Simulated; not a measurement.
# Optical spectrum of CdH2S2 (model structure), level by level

Settings are changed, step by step, from a base run on CdH2S2 (model structure). The cell was made here by substitution or stacking, whether or not such a phase is known.

Method: DFT, PBE, plane-wave PAW, default files, scalar-relativistic, independent-particle optical response without local fields.

## (1) The starting structure

The cell holds 5 atoms: 1 Cd, 2 S and 2 H. Its edges and angles: a = 4.246 Å, b = 4.246 Å, c = 33.872 Å, α = 90.0°, β = 90.0°, γ = 120.0°. All O replaced by S in a single layer of CdH2O2. Vacuum lies along c. The height across the vacuum is the one that the program set for its solve, not the one typed.

## (2) Relaxation

Spectra hang on bond lengths, so the cell is first brought to its minimum.

This step: DFT, PBE, plane-wave PAW, default files, scalar-relativistic, relaxation.

Contents of input.yaml:

```yaml
crystal:
  lattice:
    - [4.24567366, 0.0, 0.0]
    - [-2.12283683, 3.67686125, 0.0]
    - [0.0, 0.0, 20.16976015]
  atoms:
    - { symbol: Cd, position: [0.33333333, 0.66666667, 0.5] }
    - { symbol: S, position: [0.0, 0.0, 0.56689574] }
    - { symbol: S, position: [0.66666667, 0.33333333, 0.43310426] }
    - { symbol: H, position: [0.0, 0.0, 0.62483508] }
    - { symbol: H, position: [0.66666667, 0.33333333, 0.37516492] }
  periodic: [true, true, false]
kpoints:
  mp_grid: { grid: [7, 7, 1] }
scf:
  occupations: { method: fermi_dirac, width: 0.05 }
hamiltonian:
  xc: pbe
  pseudopotentials: { kind: paw }
output:
  forces: true
  stress: true
relax:
  f_tol: 0.02
  max_steps: 50
  cell: {}
```

Command:

```sh
$ dft run input.yaml --threads 4 --pin off --max-ram 8192MiB --backend cpu --events-out ev --progress --plain --runs-dir out
```

Numbers of over 12 decimals in the logs are rounded to 6 here.

The log of the run:

```text
[...]
cell:  # Å, volume = 520.4354 Å³
    - [4.212117, 0, 0]
    - [-2.106058, 3.647800, 0]
    - [0, 0, 33.871574]
  atoms:
    - { symbol: Cd, position: [0.333333, 0.666667, 0.297739] }
    - { symbol: S, position: [4.331787676375581e-18, -1.3910959459235536e-17, 0.334763] }
    - { symbol: S, position: [0.666667, 0.333333, 0.260715] }
    - { symbol: H, position: [5.260920778562501e-18, -1.2052693254861705e-17, 0.374715] }
    - { symbol: H, position: [0.666667, 0.333333, 0.220763] }
[key lines of the parts left out:]
SCF converged after 6 iterations
Free energy (F): -10091.614492 eV
Fermi energy:    -3.622800 eV
P = ½ c Tr σ = 0.0199 N/m
```

Elapsed: 16 s, on 4 threads of Intel Xeon Platinum 8488C (Sapphire Rapids), shared host; peak memory 0.92 GiB.

With the open boundary the program solves in a cell lengthened to 33.9 Å along the normal; volumes below are of that cell.

The steps of the relaxation:

```
step  energy less that of the first step (eV)  largest force component (eV/Å)  volume (Å³)
   1                                   0.0000                          7.9742       528.76
   2                                  -0.9309                          2.8391       525.11
   3                                  -1.2019                          0.8627       514.05
   4                                  -1.2243                          0.2097       515.65
   5                                  -1.2264                          0.0175       518.63
   6                                  -1.2265                          0.0053       520.44
  7*                                  -1.2259                          0.0056       520.44
```

Relaxation steps marked * repeat the geometry before them on a plane-wave basis chosen anew for their cell, so energy and pressure can jump there.

The run keeps the 12 symmetry operations that it works with, so distortions that break them were not tested.

| cell as run | before | after | change |
| --- | --- | --- | --- |
| a (Å) | 4.246 | 4.212 | -0.8 % |
| b (Å) | 4.246 | 4.212 | -0.8 % |

The atoms that moved most (Å, along periodic axes as changes of fractional coordinates times the final cell, across vacuum about the mean position):

```
atom     dx     dy      dz  length
  S2  0.000  0.000  -0.095   0.095
  S3  0.000  0.000   0.095   0.095
  H5  0.000  0.000  -0.089   0.089
  H4  0.000  0.000   0.089   0.089
```

Final coordinates:

```xyz
5
Lattice="4.2121 0.0000 0.0000 -2.1061 3.6478 0.0000 0.0000 0.0000 33.8716" Properties=species:S:1:pos:R:3
Cd    0.0000    2.4319   10.0849
S     0.0000    0.0000   11.3389
S     2.1061    1.2159    8.8308
H     0.0000    0.0000   12.6922
H     2.1061    1.2159    7.4776
```

The relaxation ends with a largest force component of 0.0056 eV/Å.

## (3) Spectrum

The spectrum is a sum over vertical transitions between filled and empty bands at the fixed density, so many empty bands are needed.

This step: DFT, PBE, plane-wave PAW, default files, scalar-relativistic, independent-particle optical response without local fields.

Contents of input.yaml:

```yaml
crystal:
  lattice:
    - [4.2121167649, 0.0, 0.0]
    - [-2.1060583825, 3.6478001221, 0.0]
    - [0.0, 0.0, 20.21]
  atoms:
    - { symbol: Cd, position: [0.3333333333, 0.6666666667, 0.5] }
    - { symbol: S, position: [0.0, 0.0, 0.5620511503] }
    - { symbol: S, position: [0.6666666667, 0.3333333333, 0.4379488497] }
    - { symbol: H, position: [0.0, 0.0, 0.6290105767] }
    - { symbol: H, position: [0.6666666667, 0.3333333333, 0.3709894233] }
kpoints:
  mp_grid: { grid: [7, 7, 1] }
scf:
  occupations: { method: fixed }
hamiltonian:
  xc: pbe
  pseudopotentials: { kind: paw }
output:
  optics:
    e_range: [0, 12]
    de: 0.05
    sigma: 0.05
    nscf_kmesh: { grid: [12, 12, 1] }
    bands: { spectra_wanted_up_to: 12 }
```

The log of the run:

```text
[...]
Crystal: 5 atoms, lattice volume = 310.526 Å³
Basis set: ecut = 420 eV, 6013 PW (Γ)
Bands: 22, of which v1, the nominal top of the filled ones, is band 17 counted from 1 (16 counted from 0)
[...]
k-points: 8 of 49
[...]
SCF 1 converged in 10 iterations: F = -10091.614580 eV  dr2 = 1.38e-12
[...]
SCF converged after 10 iterations
Free energy (F): -10091.614580 eV
[...]
Fermi energy:    -2.270535 eV
[...]
(head of the table of spectra)
# eps_inf(xx yy zz) = 2.202588 2.202588 1.997148
# eps_inf_bands = all
# eps_inf_summed_bands(xx yy zz) = 2.163956 2.163956 1.962801
# eps_inf_completed(xx yy zz) = 2.202588 2.202588 1.997148
# k_sum = mesh_cells
# eps2_relative_error = 0.0005
# eps_inf_relative_error = 0.0041
# f_sum_n_eff(xx yy zz) = 15.121814 15.121814 15.934847 of n_electrons = 34.000000
# f_sum_n_eff_momentum_only(xx yy zz) = 16.372407 16.372407 17.576378
# n_bands = 58
# n_bands_set_by = photon_energy
# valid_up_to_ev = 16.478842
# evaluated_top_ev = 119.050000
# all_electron_strengths = true
# band_completion = completed
# lanczos_steps = 8
# wanted_up_to_ev = 12.000000
# change_inside_cells = 0.0002 (estimated)
```

Elapsed: 20 s, on 4 threads; peak memory 1.3 GiB; 71 s of CPU time.

This step gave:

| Property | Result |
| --- | --- |
| static polarisability along x | 1.934 Å |
| onset (0.5 % absorbance, or the direct gap if higher) | 2.641 eV |
| strongest absorbance peak | 5.249 eV |
| peak absorbance | 20.38 % |
| least direct gap on the mesh | 2.556 eV |
| bands summed | 58 |
| spectra valid up to | 16.48 eV |
| program's estimate of the k-sum error in Im epsilon | 0.05 % |
| electrons in the f-sum | 15.12 |

The absorbance of the free sheet, E ∥ x or y has structure finer than the step of the table below, so its rows give means over 0.25 eV, whole bins alone (the curve runs from 0 to 12 eV). Peaks (eV: height): 5.250: 20.4, 6.450: 11.2, 7.000: 11.9, 9.550: 9.54, 11.800: 8.97.

Table of absorbance of the free sheet, E ∥ x or y by photon energy; means over each step:

| photon energy (eV) | absorbance of the free sheet, E ∥ x or y (%) |
| --- | --- |
| 2.25 | 0 |
| 2.50 | 0.0978 |
| 2.75 | 0.822 |
| 3.00 | 2.49 |
| 3.25 | 2.51 |
| 3.50 | 2.36 |
| 3.75 | 2.09 |
| 4.00 | 4.11 |
| 4.25 | 5.85 |
| 4.50 | 8.28 |
| 4.75 | 7.44 |
| 5.00 | 8.85 |
| 5.25 | 15.3 |
| 5.50 | 9.63 |
| 5.75 | 7.10 |
| 6.00 | 5.43 |
| 6.25 | 5.17 |
| 6.50 | 9.10 |
| 6.75 | 9.16 |
| 7.00 | 10.8 |
| 7.25 | 8.00 |
| 7.50 | 8.00 |
| 7.75 | 7.38 |
| 8.00 | 8.56 |
| 8.25 | 8.52 |
| 8.50 | 8.29 |
| 8.75 | 7.46 |
| 9.00 | 8.60 |
| 9.25 | 6.70 |
| 9.50 | 7.62 |
| 9.75 | 5.65 |
| 10.00 | 6.52 |
| 10.25 | 6.23 |
| 10.50 | 6.09 |
| 10.75 | 4.49 |
| 11.00 | 4.42 |
| 11.25 | 5.79 |
| 11.50 | 7.39 |
| 11.75 | 7.93 |

## (4) Functional LDA

The cell stays as it is, so only the potential changes with the functional.

This step: DFT, LDA, plane-wave PAW, default files, scalar-relativistic, independent-particle optical response without local fields.

input.yaml, as its differences from that of step 3:

```diff
@@ -16,3 +16,3 @@
 hamiltonian:
-  xc: pbe
+  xc: lda
   pseudopotentials: { kind: paw }
```

The log of the run:

```text
[...]
Crystal: 5 atoms, lattice volume = 310.526 Å³
Basis set: ecut = 420 eV, 6013 PW (Γ)
Bands: 22, of which v1, the nominal top of the filled ones, is band 17 counted from 1 (16 counted from 0)
[...]
k-points: 8 of 49
[...]
SCF 1 converged in 10 iterations: F = -9889.100546 eV  dr2 = 9.40e-13
[...]
SCF converged after 10 iterations
Free energy (F): -9889.100546 eV
[...]
Fermi energy:    -2.419641 eV
[...]
(head of the table of spectra)
# eps_inf(xx yy zz) = 2.316542 2.316542 2.041757
# eps_inf_bands = all
# eps_inf_summed_bands(xx yy zz) = 2.278081 2.278081 2.007323
# eps_inf_completed(xx yy zz) = 2.316542 2.316542 2.041757
# k_sum = mesh_cells
# eps2_relative_error = 0.0006
# eps_inf_relative_error = 0.0041
# f_sum_n_eff(xx yy zz) = 15.206670 15.206670 15.981222 of n_electrons = 34.000000
# f_sum_n_eff_momentum_only(xx yy zz) = 16.515357 16.515357 17.678882
# n_bands = 58
# n_bands_set_by = photon_energy
# valid_up_to_ev = 16.374639
# evaluated_top_ev = 118.950000
# all_electron_strengths = true
# band_completion = completed
# lanczos_steps = 8
# wanted_up_to_ev = 12.000000
# change_inside_cells = 0.0002 (estimated)
```

Run time: 15 s. Hardware: 4 threads; peak memory 1.6 GiB.

Numbers from this step:

```
static polarisability along x                         : 2.117 Å
onset (0.5 % absorbance, or the direct gap if higher) : 2.431 eV
strongest absorbance peak                             : 5.055 eV
peak absorbance                                       : 20.52 %
least direct gap on the mesh                          : 2.335 eV
spectra valid up to                                   : 16.37 eV
program's estimate of the k-sum error in Im epsilon   : 0.06 %
electrons in the f-sum                                : 15.21
```

The absorbance of the free sheet has structure finer than the step of the table below, so its rows give means over 0.25 eV, whole bins alone (the curve runs from 0 to 12 eV). Peaks (eV: height): base run 5.250: 20.4, 6.450: 11.2, 7.000: 11.9, 9.550: 9.54, 11.800: 8.97; functional LDA 5.050: 20.5, 6.300: 10.5, 6.800: 11.9, 9.450: 9.50, 10.400: 7.14, 11.650: 8.22.

The runs together. Absorbance of the free sheet against photon energy; means over each step:

```csv
photon energy (eV),base run (%),functional LDA (%)
2.00,0,0
2.25,0,0.0505
2.50,0.0978,0.657
2.75,0.822,2.34
3.00,2.49,2.64
3.25,2.51,2.48
3.50,2.36,2.23
3.75,2.09,4.13
4.00,4.11,4.56
4.25,5.85,8.53
4.50,8.28,9.31
4.75,7.44,8.61
5.00,8.85,14.9
5.25,15.3,10.3
5.50,9.63,7.46
5.75,7.10,6.26
6.00,5.43,4.41
6.25,5.17,7.79
6.50,9.10,8.37
6.75,9.16,10.7
7.00,10.8,9.09
7.25,8.00,7.81
7.50,8.00,7.92
7.75,7.38,7.57
8.00,8.56,9.01
8.25,8.52,8.58
8.50,8.29,8.36
8.75,7.46,8.18
9.00,8.60,7.55
9.25,6.70,5.72
9.50,7.62,7.55
9.75,5.65,5.46
10.00,6.52,6.60
10.25,6.23,6.34
10.50,6.09,5.25
10.75,4.49,4.31
11.00,4.42,4.64
11.25,5.79,6.26
11.50,7.39,7.59
11.75,7.93,7.16
```

The static polarisability goes from 1.93 to 2.12 Å, the least direct gap goes from 2.56 to 2.33 eV, the onset goes from 2.64 to 2.43 eV and the strongest peak goes from 5.25 to 5.05 eV, in 75 % of the base run's time.

## (5) Functional PBEsol

Another local or semilocal functional on the same cell shows how much of the result is the choice of functional.

This step: DFT, PBEsol, plane-wave PAW, default files, scalar-relativistic, independent-particle optical response without local fields.

input.yaml, as its differences from that of step 4:

```diff
@@ -16,3 +16,3 @@
 hamiltonian:
-  xc: lda
+  xc: pbesol
   pseudopotentials: { kind: paw }
```

The log of the run:

```text
[...]
Crystal: 5 atoms, lattice volume = 310.526 Å³
Basis set: ecut = 420 eV, 6013 PW (Γ)
Bands: 22, of which v1, the nominal top of the filled ones, is band 17 counted from 1 (16 counted from 0)
[...]
k-points: 8 of 49
[...]
SCF 1 converged in 10 iterations: F = -9986.349735 eV  dr2 = 8.36e-13
[...]
SCF converged after 10 iterations
Free energy (F): -9986.349735 eV
[...]
Fermi energy:    -2.269157 eV
[...]
(head of the table of spectra)
# eps_inf(xx yy zz) = 2.250328 2.250328 2.014790
# eps_inf_bands = all
# eps_inf_summed_bands(xx yy zz) = 2.211770 2.211770 1.980423
# eps_inf_completed(xx yy zz) = 2.250328 2.250328 2.014790
# k_sum = mesh_cells
# eps2_relative_error = 0.0005
# eps_inf_relative_error = 0.0041
# f_sum_n_eff(xx yy zz) = 15.185109 15.185109 15.977607 of n_electrons = 34.000000
# f_sum_n_eff_momentum_only(xx yy zz) = 16.433592 16.433592 17.612594
# n_bands = 58
# n_bands_set_by = photon_energy
# valid_up_to_ev = 16.368717
# evaluated_top_ev = 118.950000
# all_electron_strengths = true
# band_completion = completed
# lanczos_steps = 8
# wanted_up_to_ev = 12.000000
# change_inside_cells = 0.0002 (estimated)
```

Run time: 15 s. Hardware: 4 threads; peak memory 1.5 GiB.

This step gave:

| Item | Value |
| --- | --- |
| static polarisability along x | 2.011 Å |
| onset (0.5 % absorbance, or the direct gap if higher) | 2.582 eV |
| strongest absorbance peak | 5.188 eV |
| peak absorbance | 20.45 % |
| least direct gap on the mesh | 2.494 eV |
| program's estimate of the k-sum error in Im epsilon | 0.05 % |
| electrons in the f-sum | 15.19 |

The absorbance of the free sheet has structure finer than the step of the table below, so its rows give means over 0.25 eV, whole bins alone (the curve runs from 0 to 12 eV). Peaks (eV: height): base run 5.250: 20.4, 6.450: 11.2, 7.000: 11.9, 9.550: 9.54, 11.800: 8.97; functional PBEsol 5.200: 20.2, 6.400: 10.5, 6.850: 12.1, 9.500: 9.47, 10.450: 7.73, 11.750: 8.49.

The runs together. Table of absorbance of the free sheet by photon energy; means over each step:

| photon energy (eV) | base run (%) | functional PBEsol (%) |
| --- | --- | --- |
| 2.25 | 0 | 2.3e-5 |
| 2.50 | 0.0978 | 0.227 |
| 2.75 | 0.822 | 1.16 |
| 3.00 | 2.49 | 2.66 |
| 3.25 | 2.51 | 2.53 |
| 3.50 | 2.36 | 2.36 |
| 3.75 | 2.09 | 2.95 |
| 4.00 | 4.11 | 4.53 |
| 4.25 | 5.85 | 6.61 |
| 4.50 | 8.28 | 8.99 |
| 4.75 | 7.44 | 7.88 |
| 5.00 | 8.85 | 10.5 |
| 5.25 | 15.3 | 14.6 |
| 5.50 | 9.63 | 8.68 |
| 5.75 | 7.10 | 6.83 |
| 6.00 | 5.43 | 5.01 |
| 6.25 | 5.17 | 6.68 |
| 6.50 | 9.10 | 8.74 |
| 6.75 | 9.16 | 10.3 |
| 7.00 | 10.8 | 10.00 |
| 7.25 | 8.00 | 7.66 |
| 7.50 | 8.00 | 7.79 |
| 7.75 | 7.38 | 7.30 |
| 8.00 | 8.56 | 8.65 |
| 8.25 | 8.52 | 8.51 |
| 8.50 | 8.29 | 8.63 |
| 8.75 | 7.46 | 7.52 |
| 9.00 | 8.60 | 8.62 |
| 9.25 | 6.70 | 6.02 |
| 9.50 | 7.62 | 7.78 |
| 9.75 | 5.65 | 5.50 |
| 10.00 | 6.52 | 6.64 |
| 10.25 | 6.23 | 6.36 |
| 10.50 | 6.09 | 6.04 |
| 10.75 | 4.49 | 4.38 |
| 11.00 | 4.42 | 4.44 |
| 11.25 | 5.79 | 5.97 |
| 11.50 | 7.39 | 7.35 |
| 11.75 | 7.93 | 7.80 |

The static polarisability goes from 1.93 to 2.01 Å, the least direct gap goes from 2.56 to 2.49 eV, the onset goes from 2.64 to 2.58 eV and the strongest peak goes from 5.25 to 5.19 eV, in 77 % of the base run's time.

## (6) Runs side by side

Times are for 4 threads of Intel Xeon Platinum 8488C (Sapphire Rapids), shared host. The runs compared:

| no. | run | static polarisability along x (Å) | least direct gap on the mesh (eV) | onset (0.5 % absorbance, or the direct gap if higher) (eV) | strongest absorbance peak (eV) | time | memory (GiB) |
| --- | --- | --- | --- | --- | --- | --- | --- |
| 1 | spectrum | 1.934 | 2.556 | 2.641 | 5.249 | 20 s | 1.3 |
| 2 | functional LDA | 2.117 | 2.335 | 2.431 | 5.055 | 15 s | 1.6 |
| 3 | functional PBEsol | 2.011 | 2.494 | 2.582 | 5.188 | 15 s | 1.5 |

## (7) Results

```json
{"static polarisability along x": "1.93 Å", "onset (0.5 % absorbance, or the direct gap if higher)": "2.64 eV", "strongest absorbance peak": "5.25 eV", "peak absorbance": "20.4 %"}
```

**Reading.** The static polarisability moves most in “functional LDA” (+9 %) and “functional PBEsol” (+4 %). In the base run the highest peak of the absorbance is 20.4 % of normally incident light, at 5.25 eV (E ∥ x, up to 12 eV). Across the runs of step 6 the static polarisability along x runs from 1.93 Å (spectrum) to 2.12 Å (functional LDA). Excitons and phonon-assisted transitions are missing, and so are local fields; PBE gaps are as a rule too small, which pulls the onset down and the polarisability up. In the base run ε includes the program's bounded estimate of what the bands above those summed add. In the base run the cell is 20.2 Å high, and the in-plane polarisability is (ε − 1) times that height over 4π; a run in another cell uses its own height.

[Logs are printed without paths, hosts, clocks, repeated set-up lines and the standing remarks that a program may print on its own settings, such as how far it seeks lower states.]

[Hosts, paths, dates, database ids (printed as entryN), source tags and the programs' standing remarks are cut or masked in the printed files.]
